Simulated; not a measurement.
# BeSe: band edges against volume, part 2 of 3

Wanted: the band edges of BeSe over a range of volumes. The cell was relaxed beforehand at this level; its volume lies 0.7 % over that of the starting entry.

DFT LDA, scalar-relativistic, plane waves, PAW.

So far, gap on the ground-state mesh (eV): step 2 (tighter thresholds) 2.40; step 3 (another volume, V/V0 1.06) 2.52; step 5 (curvature at the band edges, V/V0 1.06) 2.52.

The database entry behind the starting cell differs from later determinations by our own check (about 1.3 % short), so it need not match the best structure at ambient conditions.

## Step 6: Another volume, V/V0 1.03

The next volume of the series.

The cell differs from the one that the last finished run ended in (a 3.664 → 3.629 Å, b 3.664 → 3.629 Å, c 3.664 → 3.629 Å).

Contents of input.yaml:

```yaml
crystal:
  lattice:
    - [0.0, 2.5658896428, 2.5658896428]
    - [2.5658896428, 0.0, 2.5658896428]
    - [2.5658896428, 2.5658896428, 0.0]
  atoms:
    - { symbol: Be, position: [0.0, 0.0, 0.0] }
    - { symbol: Se, position: [0.75, 0.75, 0.75] }
kpoints:
  mp_grid: { grid: [10, 10, 10] }
hamiltonian:
  xc: lda
scf:
  occupations: { method: gaussian, width: 0.02 }
output:
  forces: true
  stress: true
  eigenvalues: true
```

Launch:

```console
$ dft run input.yaml --threads 4 --pin off --max-ram 8192MiB --backend cpu --events-out ev --progress --plain --runs-dir out
```

Numbers of over 12 decimals in the logs are rounded to 6 here.

What it wrote:

```text
[...]
Crystal: 2 atoms, lattice volume = 33.787 Å³
Basis set: ecut = 420 eV, 645 PW (Γ)
Bands: 13, of which v1, the nominal top of the filled ones, is band 9 counted from 1 (8 counted from 0)
Symmetry: 24 space group operations
[...]
k-points: 47 of 1000 (time reversal used)
[...]
--- Band table (eV; the first three rows and the last of 47) ---
  k-point 0: bands = [... 5 lower, -7.0614, 6.8236, 6.8236, 6.8236, 11.0382, 11.7802, 11.7802, 11.7802]
  k-point 1: bands = [... 5 lower, -6.9622, 5.8897, 6.6804, 6.6804, 11.2610, 12.0172, 12.0172, 12.5133]
  k-point 2: bands = [... 5 lower, -6.6814, 4.2053, 6.3597, 6.3597, 11.2569, 12.4957, 12.4957, 14.2304]
  k-point 46: bands = [... 5 lower, -5.2240, 2.2815, 3.1377, 3.5211, 12.0198, 13.3414, 14.7794, 15.7058]
[key lines of the parts left out:]
SCF converged after 6 iterations
Free energy (F): -5473.129094 eV
Fermi energy:    8.056039 eV
P = ⅓ Tr σ = -2.3416 GPa (-23.416 kbar)
```

The job ended after 0.51 s (4 threads of Arm Neoverse V2, shared host; peak memory 0.3 GiB).

The run ends at a pressure of -2.34 GPa.

## Step 7: Band mesh and path, band mesh 16×16×16, V/V0 1.03

input.yaml, the sections that differ from step 6:

```yaml
kpoints:
  mp_grid: { grid: [10, 10, 10] }
  band_path:
    path:
      - [[0.0, 0.0, 0.0], [-0.5, -0.5, 0.0], [-0.375, -0.375, 0.25]]
      - [[-0.375, 0.0, 0.375], [0.0, 0.0, 0.0], [0.0, 0.0, 0.5], [-0.5, -0.25, 0.25], [-0.5, -0.5, 0.0]]
    npoints: 8
scf:
  occupations: { method: gaussian, width: 0.01 }
  n_extra_bands: 8
output:
  eigenvalues: true
  boltztrap: { nscf_kmesh: [16, 16, 16] }
checkpoint:
  read: start.run
  write: ck
  compress: false
  write_wavefunctions: false
  write_every: 100000
# crystal, hamiltonian: as in step 6
```

What it wrote:

```text
[...]
Crystal: 2 atoms, lattice volume = 33.787 Å³
Basis set: ecut = 420 eV, 645 PW (Γ)
Bands: 17, of which v1, the nominal top of the filled ones, is band 9 counted from 1 (8 counted from 0)
Symmetry: 24 space group operations
[...]
k-points: 47 of 1000 (time reversal used)
[...]
--- Band table (eV; the first three rows and the last of 47) ---
  k-point 0: bands = [... 5 lower, -7.0614, 6.8236, 6.8236, 6.8236, 11.0382, 11.7802, 11.7802, 11.7802, ... 4 higher]
  k-point 1: bands = [... 5 lower, -6.9622, 5.8897, 6.6804, 6.6804, 11.2610, 12.0172, 12.0172, 12.5133, ... 4 higher]
  k-point 2: bands = [... 5 lower, -6.6814, 4.2053, 6.3597, 6.3597, 11.2569, 12.4957, 12.4957, 14.2304, ... 4 higher]
  k-point 46: bands = [... 5 lower, -5.2240, 2.2815, 3.1377, 3.5211, 12.0198, 13.3414, 14.7794, 15.7058, ... 4 higher]
[key lines of the parts left out:]
SCF converged after 2 iterations
Free energy (F): -5473.129094 eV
Fermi energy:    8.056041 eV
```

Run time: 1.6 s. Hardware: 4 threads; peak memory 0.3 GiB; 5.6 s of CPU time.

## Step 8: Effective masses, V/V0 1.03

input.yaml, the sections that differ from step 7:

```yaml
kpoints:
  mp_grid: { grid: [10, 10, 10] }
output:
  eigenvalues: true
  eigenstates:
    kpoints:
      - [0.0, -0.5, -0.5]
      - [0.0, -0.496733008, -0.496733008]
      - [0.003266992, -0.5, -0.496733008]
      - [0.003266992, -0.496733008, -0.5]
      - [0.002310112, -0.497689888, -0.495379775]
      - [-0.002310112, -0.497689888, -0.5]
      - [0.002310112, -0.495379775, -0.497689888]
      - [-0.002310112, -0.5, -0.497689888]
      [... 98 more points cut here ...]
# crystal, hamiltonian, scf, checkpoint: as in step 7
```

What it wrote:

```text
[...]
Crystal: 2 atoms, lattice volume = 33.787 Å³
Basis set: ecut = 420 eV, 645 PW (Γ)
Bands: 17, of which v1, the nominal top of the filled ones, is band 9 counted from 1 (8 counted from 0)
Symmetry: 24 space group operations
[...]
k-points: 47 of 1000 (time reversal used)
[...]
--- Band table (eV; the first three rows and the last of 47) ---
  k-point 0: bands = [... 5 lower, -7.0614, 6.8236, 6.8236, 6.8236, 11.0382, 11.7802, 11.7802, 11.7802, ... 4 higher]
  k-point 1: bands = [... 5 lower, -6.9622, 5.8897, 6.6804, 6.6804, 11.2610, 12.0172, 12.0172, 12.5133, ... 4 higher]
  k-point 2: bands = [... 5 lower, -6.6814, 4.2053, 6.3597, 6.3597, 11.2569, 12.4957, 12.4957, 14.2304, ... 4 higher]
  k-point 46: bands = [... 5 lower, -5.2240, 2.2815, 3.1377, 3.5211, 12.0198, 13.3414, 14.7794, 15.7058, ... 4 higher]
[key lines of the parts left out:]
SCF converged after 2 iterations
Free energy (F): -5473.129094 eV
Fermi energy:    8.056041 eV
```

Run time: 1.2 s. Hardware: 4 threads; peak memory 0.3 GiB; 4.1 s of CPU time.

At V/V0 = 1.03 the gap is 2.46 eV, from Γ to X, against 2.52 eV (Γ to X) at 1.06.

## Step 9: Another volume, V/V0 0.97

The next volume of the series.

The cell differs from the one that the last finished run ended in (a 3.629 → 3.557 Å, b 3.629 → 3.557 Å, c 3.629 → 3.557 Å).

Contents of input.yaml:

```yaml
crystal:
  lattice:
    - [0.0, 2.5150665251, 2.5150665251]
    - [2.5150665251, 0.0, 2.5150665251]
    - [2.5150665251, 2.5150665251, 0.0]
  atoms:
    - { symbol: Be, position: [0.0, 0.0, 0.0] }
    - { symbol: Se, position: [0.75, 0.75, 0.75] }
kpoints:
  mp_grid: { grid: [10, 10, 10] }
hamiltonian:
  xc: lda
scf:
  occupations: { method: gaussian, width: 0.02 }
output:
  forces: true
  stress: true
  eigenvalues: true
```

What it wrote:

```text
[...]
Crystal: 2 atoms, lattice volume = 31.818 Å³
Basis set: ecut = 420 eV, 609 PW (Γ)
Bands: 13, of which v1, the nominal top of the filled ones, is band 9 counted from 1 (8 counted from 0)
Symmetry: 24 space group operations
[...]
k-points: 47 of 1000 (time reversal used)
[...]
--- Band table (eV; the first three rows and the last of 47) ---
  k-point 0: bands = [... 5 lower, -6.6540, 7.6351, 7.6351, 7.6351, 12.3023, 12.5788, 12.5788, 12.5788]
  k-point 1: bands = [... 5 lower, -6.5457, 6.6496, 7.4764, 7.4764, 12.3039, 12.8365, 12.8365, 13.5920]
  k-point 2: bands = [... 5 lower, -6.2376, 4.8603, 7.1253, 7.1253, 12.2583, 13.3477, 13.3477, 15.4430]
  k-point 46: bands = [... 5 lower, -4.5955, 2.8158, 3.6531, 4.0400, 12.8731, 14.2073, 15.8352, 16.8245]
[key lines of the parts left out:]
SCF converged after 6 iterations
Free energy (F): -5473.128325 eV
Fermi energy:    8.801884 eV
P = ⅓ Tr σ = 2.7134 GPa (27.134 kbar)
```

The job ended after 0.49 s (4 threads; peak memory 0.3 GiB).

The run ends at a pressure of 2.71 GPa.

## Step 10: Bands over the whole zone, band mesh 16×16×16, V/V0 0.97

input.yaml, the sections that differ from step 9:

```yaml
kpoints:
  mp_grid: { grid: [10, 10, 10] }
  band_path:
    path:
      - [[0.0, 0.0, 0.0], [-0.5, -0.5, 0.0], [-0.375, -0.375, 0.25]]
      - [[-0.375, 0.0, 0.375], [0.0, 0.0, 0.0], [0.0, 0.0, 0.5], [-0.5, -0.25, 0.25], [-0.5, -0.5, 0.0]]
    npoints: 8
scf:
  occupations: { method: gaussian, width: 0.01 }
  n_extra_bands: 8
output:
  eigenvalues: true
  boltztrap: { nscf_kmesh: [16, 16, 16] }
checkpoint:
  read: start.run
  write: ck
  compress: false
  write_wavefunctions: false
  write_every: 100000
# crystal, hamiltonian: as in step 9
```

What it wrote:

```text
[...]
Crystal: 2 atoms, lattice volume = 31.818 Å³
Basis set: ecut = 420 eV, 609 PW (Γ)
Bands: 17, of which v1, the nominal top of the filled ones, is band 9 counted from 1 (8 counted from 0)
Symmetry: 24 space group operations
[...]
k-points: 47 of 1000 (time reversal used)
[...]
--- Band table (eV; the first three rows and the last of 47) ---
  k-point 0: bands = [... 5 lower, -6.6540, 7.6351, 7.6351, 7.6351, 12.3023, 12.5788, 12.5788, 12.5788, ... 4 higher]
  k-point 1: bands = [... 5 lower, -6.5457, 6.6496, 7.4764, 7.4764, 12.3039, 12.8365, 12.8365, 13.5920, ... 4 higher]
  k-point 2: bands = [... 5 lower, -6.2376, 4.8603, 7.1253, 7.1253, 12.2583, 13.3477, 13.3477, 15.4430, ... 4 higher]
  k-point 46: bands = [... 5 lower, -4.5955, 2.8159, 3.6531, 4.0400, 12.8731, 14.2073, 15.8352, 16.8245, ... 4 higher]
[key lines of the parts left out:]
SCF converged after 2 iterations
Free energy (F): -5473.128325 eV
Fermi energy:    8.801888 eV
```

Wall time 1.5 s (4 threads); peak memory 0.3 GiB.

## Step 11: Curvature at the band edges, V/V0 0.97

input.yaml, the sections that differ from step 10:

```yaml
kpoints:
  mp_grid: { grid: [10, 10, 10] }
output:
  eigenvalues: true
  eigenstates:
    kpoints:
      - [0.0, -0.5, -0.5]
      - [0.0, -0.496797718, -0.496797718]
      - [0.003202282, -0.5, -0.496797718]
      - [0.003202282, -0.496797718, -0.5]
      - [0.002264355, -0.497735645, -0.495471289]
      - [-0.002264355, -0.497735645, -0.5]
      - [0.002264355, -0.495471289, -0.497735645]
      - [-0.002264355, -0.5, -0.497735645]
      [... 98 more points cut here ...]
# crystal, hamiltonian, scf, checkpoint: as in step 10
```

What it wrote:

```text
[...]
Crystal: 2 atoms, lattice volume = 31.818 Å³
Basis set: ecut = 420 eV, 609 PW (Γ)
Bands: 17, of which v1, the nominal top of the filled ones, is band 9 counted from 1 (8 counted from 0)
Symmetry: 24 space group operations
[...]
k-points: 47 of 1000 (time reversal used)
[...]
--- Band table (eV; the first three rows and the last of 47) ---
  k-point 0: bands = [... 5 lower, -6.6540, 7.6351, 7.6351, 7.6351, 12.3023, 12.5788, 12.5788, 12.5788, ... 4 higher]
  k-point 1: bands = [... 5 lower, -6.5457, 6.6496, 7.4764, 7.4764, 12.3039, 12.8365, 12.8365, 13.5920, ... 4 higher]
  k-point 2: bands = [... 5 lower, -6.2376, 4.8603, 7.1253, 7.1253, 12.2583, 13.3477, 13.3477, 15.4430, ... 4 higher]
  k-point 46: bands = [... 5 lower, -4.5955, 2.8159, 3.6531, 4.0400, 12.8731, 14.2073, 15.8352, 16.8245, ... 4 higher]
[key lines of the parts left out:]
SCF converged after 2 iterations
Free energy (F): -5473.128325 eV
Fermi energy:    8.801888 eV
```

Elapsed: 1.1 s, on 4 threads; peak memory 0.3 GiB; 3.9 s of CPU time.

At V/V0 = 0.97 the gap is 2.33 eV, from Γ to X, against 2.46 eV (Γ to X) at 1.03.

## Step 12: Another volume, V/V0 0.94

The next volume of the series.

The cell differs from the one that the last finished run ended in (a 3.557 → 3.520 Å, b 3.557 → 3.520 Å, c 3.557 → 3.520 Å).

Contents of input.yaml:

```yaml
crystal:
  lattice:
    - [0.0, 2.4888660101, 2.4888660101]
    - [2.4888660101, 0.0, 2.4888660101]
    - [2.4888660101, 2.4888660101, 0.0]
  atoms:
    - { symbol: Be, position: [0.0, 0.0, 0.0] }
    - { symbol: Se, position: [0.75, 0.75, 0.75] }
kpoints:
  mp_grid: { grid: [10, 10, 10] }
hamiltonian:
  xc: lda
scf:
  occupations: { method: gaussian, width: 0.02 }
output:
  forces: true
  stress: true
  eigenvalues: true
  write_density: true
  write_potential: true
  elf: true
  volumetric_format: npy
```

What it wrote:

```text
[...]
Crystal: 2 atoms, lattice volume = 30.834 Å³
Basis set: ecut = 420 eV, 609 PW (Γ)
Bands: 13, of which v1, the nominal top of the filled ones, is band 9 counted from 1 (8 counted from 0)
Symmetry: 24 space group operations
[...]
k-points: 47 of 1000 (time reversal used)
[...]
--- Band table (eV; the first three rows and the last of 47) ---
  k-point 0: bands = [... 5 lower, -6.4336, 8.0803, 8.0803, 8.0803, 12.9939, 13.0123, 13.0123, 13.0123]
  k-point 1: bands = [... 5 lower, -6.3204, 7.0657, 7.9128, 7.9128, 12.8430, 13.2817, 13.2817, 14.2114]
  k-point 2: bands = [... 5 lower, -5.9975, 5.2192, 7.5447, 7.5447, 12.7975, 13.8108, 13.8108, 16.1103]
  k-point 46: bands = [... 5 lower, -4.2523, 3.1077, 3.9367, 4.3229, 13.3376, 14.6719, 16.4088, 17.4334]
[key lines of the parts left out:]
SCF converged after 6 iterations
Free energy (F): -5473.102240 eV
Fermi energy:    9.209764 eV
P = ⅓ Tr σ = 5.8569 GPa (58.569 kbar)
```

Wall time 0.6 s (4 threads); peak memory 0.31 GiB; 1.8 s of CPU time.

The run ends at a pressure of 5.86 GPa.

## Step 13: Bands over the whole zone, band mesh 16×16×16, V/V0 0.94

input.yaml, the sections that differ from step 12:

```yaml
kpoints:
  mp_grid: { grid: [10, 10, 10] }
  band_path:
    path:
      - [[0.0, 0.0, 0.0], [-0.5, -0.5, 0.0], [-0.375, -0.375, 0.25]]
      - [[-0.375, 0.0, 0.375], [0.0, 0.0, 0.0], [0.0, 0.0, 0.5], [-0.5, -0.25, 0.25], [-0.5, -0.5, 0.0]]
    npoints: 8
scf:
  occupations: { method: gaussian, width: 0.01 }
  n_extra_bands: 8
output:
  eigenvalues: true
  boltztrap: { nscf_kmesh: [16, 16, 16] }
checkpoint:
  read: start.run
  write: ck
  compress: false
  write_wavefunctions: false
  write_every: 100000
# crystal, hamiltonian: as in step 12
```

What it wrote:

```text
[...]
Crystal: 2 atoms, lattice volume = 30.834 Å³
Basis set: ecut = 420 eV, 609 PW (Γ)
Bands: 17, of which v1, the nominal top of the filled ones, is band 9 counted from 1 (8 counted from 0)
Symmetry: 24 space group operations
[...]
k-points: 47 of 1000 (time reversal used)
[...]
--- Band table (eV; the first three rows and the last of 47) ---
  k-point 0: bands = [... 5 lower, -6.4335, 8.0803, 8.0803, 8.0803, 12.9939, 13.0123, 13.0123, 13.0123, ... 4 higher]
  k-point 1: bands = [... 5 lower, -6.3204, 7.0657, 7.9128, 7.9128, 12.8430, 13.2817, 13.2817, 14.2114, ... 4 higher]
  k-point 2: bands = [... 5 lower, -5.9975, 5.2192, 7.5448, 7.5448, 12.7975, 13.8108, 13.8108, 16.1103, ... 4 higher]
  k-point 46: bands = [... 5 lower, -4.2523, 3.1077, 3.9367, 4.3229, 13.3376, 14.6719, 16.4088, 17.4334, ... 4 higher]
[key lines of the parts left out:]
SCF converged after 2 iterations
Free energy (F): -5473.102240 eV
Fermi energy:    9.209770 eV
```

Wall time 1.5 s (4 threads); peak memory 0.3 GiB.

## Step 14: Effective masses, V/V0 0.94

input.yaml, the sections that differ from step 13:

```yaml
kpoints:
  mp_grid: { grid: [10, 10, 10] }
output:
  eigenvalues: true
  eigenstates:
    kpoints:
      - [0.0, -0.5, -0.5]
      - [0.0, -0.496831077, -0.496831077]
      - [0.003168923, -0.5, -0.496831077]
      - [0.003168923, -0.496831077, -0.5]
      - [0.002240767, -0.497759233, -0.495518467]
      - [-0.002240767, -0.497759233, -0.5]
      - [0.002240767, -0.495518467, -0.497759233]
      - [-0.002240767, -0.5, -0.497759233]
      [... 98 more points cut here ...]
# crystal, hamiltonian, scf, checkpoint: as in step 13
```

What it wrote:

```text
[...]
Crystal: 2 atoms, lattice volume = 30.834 Å³
Basis set: ecut = 420 eV, 609 PW (Γ)
Bands: 17, of which v1, the nominal top of the filled ones, is band 9 counted from 1 (8 counted from 0)
Symmetry: 24 space group operations
[...]
k-points: 47 of 1000 (time reversal used)
[...]
--- Band table (eV; the first three rows and the last of 47) ---
  k-point 0: bands = [... 5 lower, -6.4335, 8.0803, 8.0803, 8.0803, 12.9939, 13.0123, 13.0123, 13.0123, ... 4 higher]
  k-point 1: bands = [... 5 lower, -6.3204, 7.0657, 7.9128, 7.9128, 12.8430, 13.2817, 13.2817, 14.2114, ... 4 higher]
  k-point 2: bands = [... 5 lower, -5.9975, 5.2192, 7.5448, 7.5448, 12.7975, 13.8108, 13.8108, 16.1103, ... 4 higher]
  k-point 46: bands = [... 5 lower, -4.2523, 3.1077, 3.9367, 4.3229, 13.3376, 14.6719, 16.4088, 17.4334, ... 4 higher]
[key lines of the parts left out:]
SCF converged after 2 iterations
Free energy (F): -5473.102240 eV
Fermi energy:    9.209770 eV
```

Wall time 1.1 s (4 threads); peak memory 0.3 GiB.

At V/V0 = 0.94 the gap is 2.26 eV, from Γ to X, against 2.33 eV (Γ to X) at 0.97.

## Step 15: Another volume, V/V0 0.9

The next volume of the series.

The cell differs from the one that the last finished run ended in (a 3.520 → 3.469 Å, b 3.520 → 3.469 Å, c 3.520 → 3.469 Å).

Contents of input.yaml:

```yaml
crystal:
  lattice:
    - [0.0, 2.4530500087, 2.4530500087]
    - [2.4530500087, 0.0, 2.4530500087]
    - [2.4530500087, 2.4530500087, 0.0]
  atoms:
    - { symbol: Be, position: [0.0, 0.0, 0.0] }
    - { symbol: Se, position: [0.75, 0.75, 0.75] }
kpoints:
  mp_grid: { grid: [10, 10, 10] }
hamiltonian:
  xc: lda
scf:
  occupations: { method: gaussian, width: 0.02 }
output:
  forces: true
  stress: true
  eigenvalues: true
```

What it wrote:

```text
[...]
Crystal: 2 atoms, lattice volume = 29.522 Å³
Basis set: ecut = 420 eV, 561 PW (Γ)
Bands: 13, of which v1, the nominal top of the filled ones, is band 9 counted from 1 (8 counted from 0)
Symmetry: 24 space group operations
[...]
k-points: 47 of 1000 (time reversal used)
[...]
--- Band table (eV; the first three rows and the last of 47) ---
  k-point 0: bands = [... 5 lower, -6.1196, 8.7208, 8.7208, 8.7208, 13.6306, 13.6306, 13.6306, 13.9860]
  k-point 1: bands = [... 5 lower, -5.9995, 7.6631, 8.5402, 8.5402, 13.5848, 13.9170, 13.9170, 15.1291]
  k-point 2: bands = [... 5 lower, -5.6558, 5.7346, 8.1473, 8.1473, 13.5624, 14.4719, 14.4719, 17.0704]
  k-point 46: bands = [... 5 lower, -3.7606, 3.5257, 4.3461, 4.7278, 14.0018, 15.3298, 17.2275, 18.3022]
[key lines of the parts left out:]
SCF converged after 6 iterations
Free energy (F): -5473.034517 eV
Fermi energy:    9.795068 eV
P = ⅓ Tr σ = 10.8469 GPa (108.469 kbar)
```

Wall time 0.47 s (4 threads); peak memory 0.3 GiB; 1.4 s of CPU time.

The run ends at a pressure of 10.85 GPa.

(Continued in part 3 of 3.)

[Launcher and loader lines and one remark on files are left out of these logs.]

[Logs are printed without paths, hosts, clocks, repeated set-up lines and the standing remarks that a program may print on its own settings, such as how far it seeks lower states.]

[Hosts, paths, dates, database ids (printed as entryN), source tags and the programs' standing remarks are cut or masked in the printed files.]
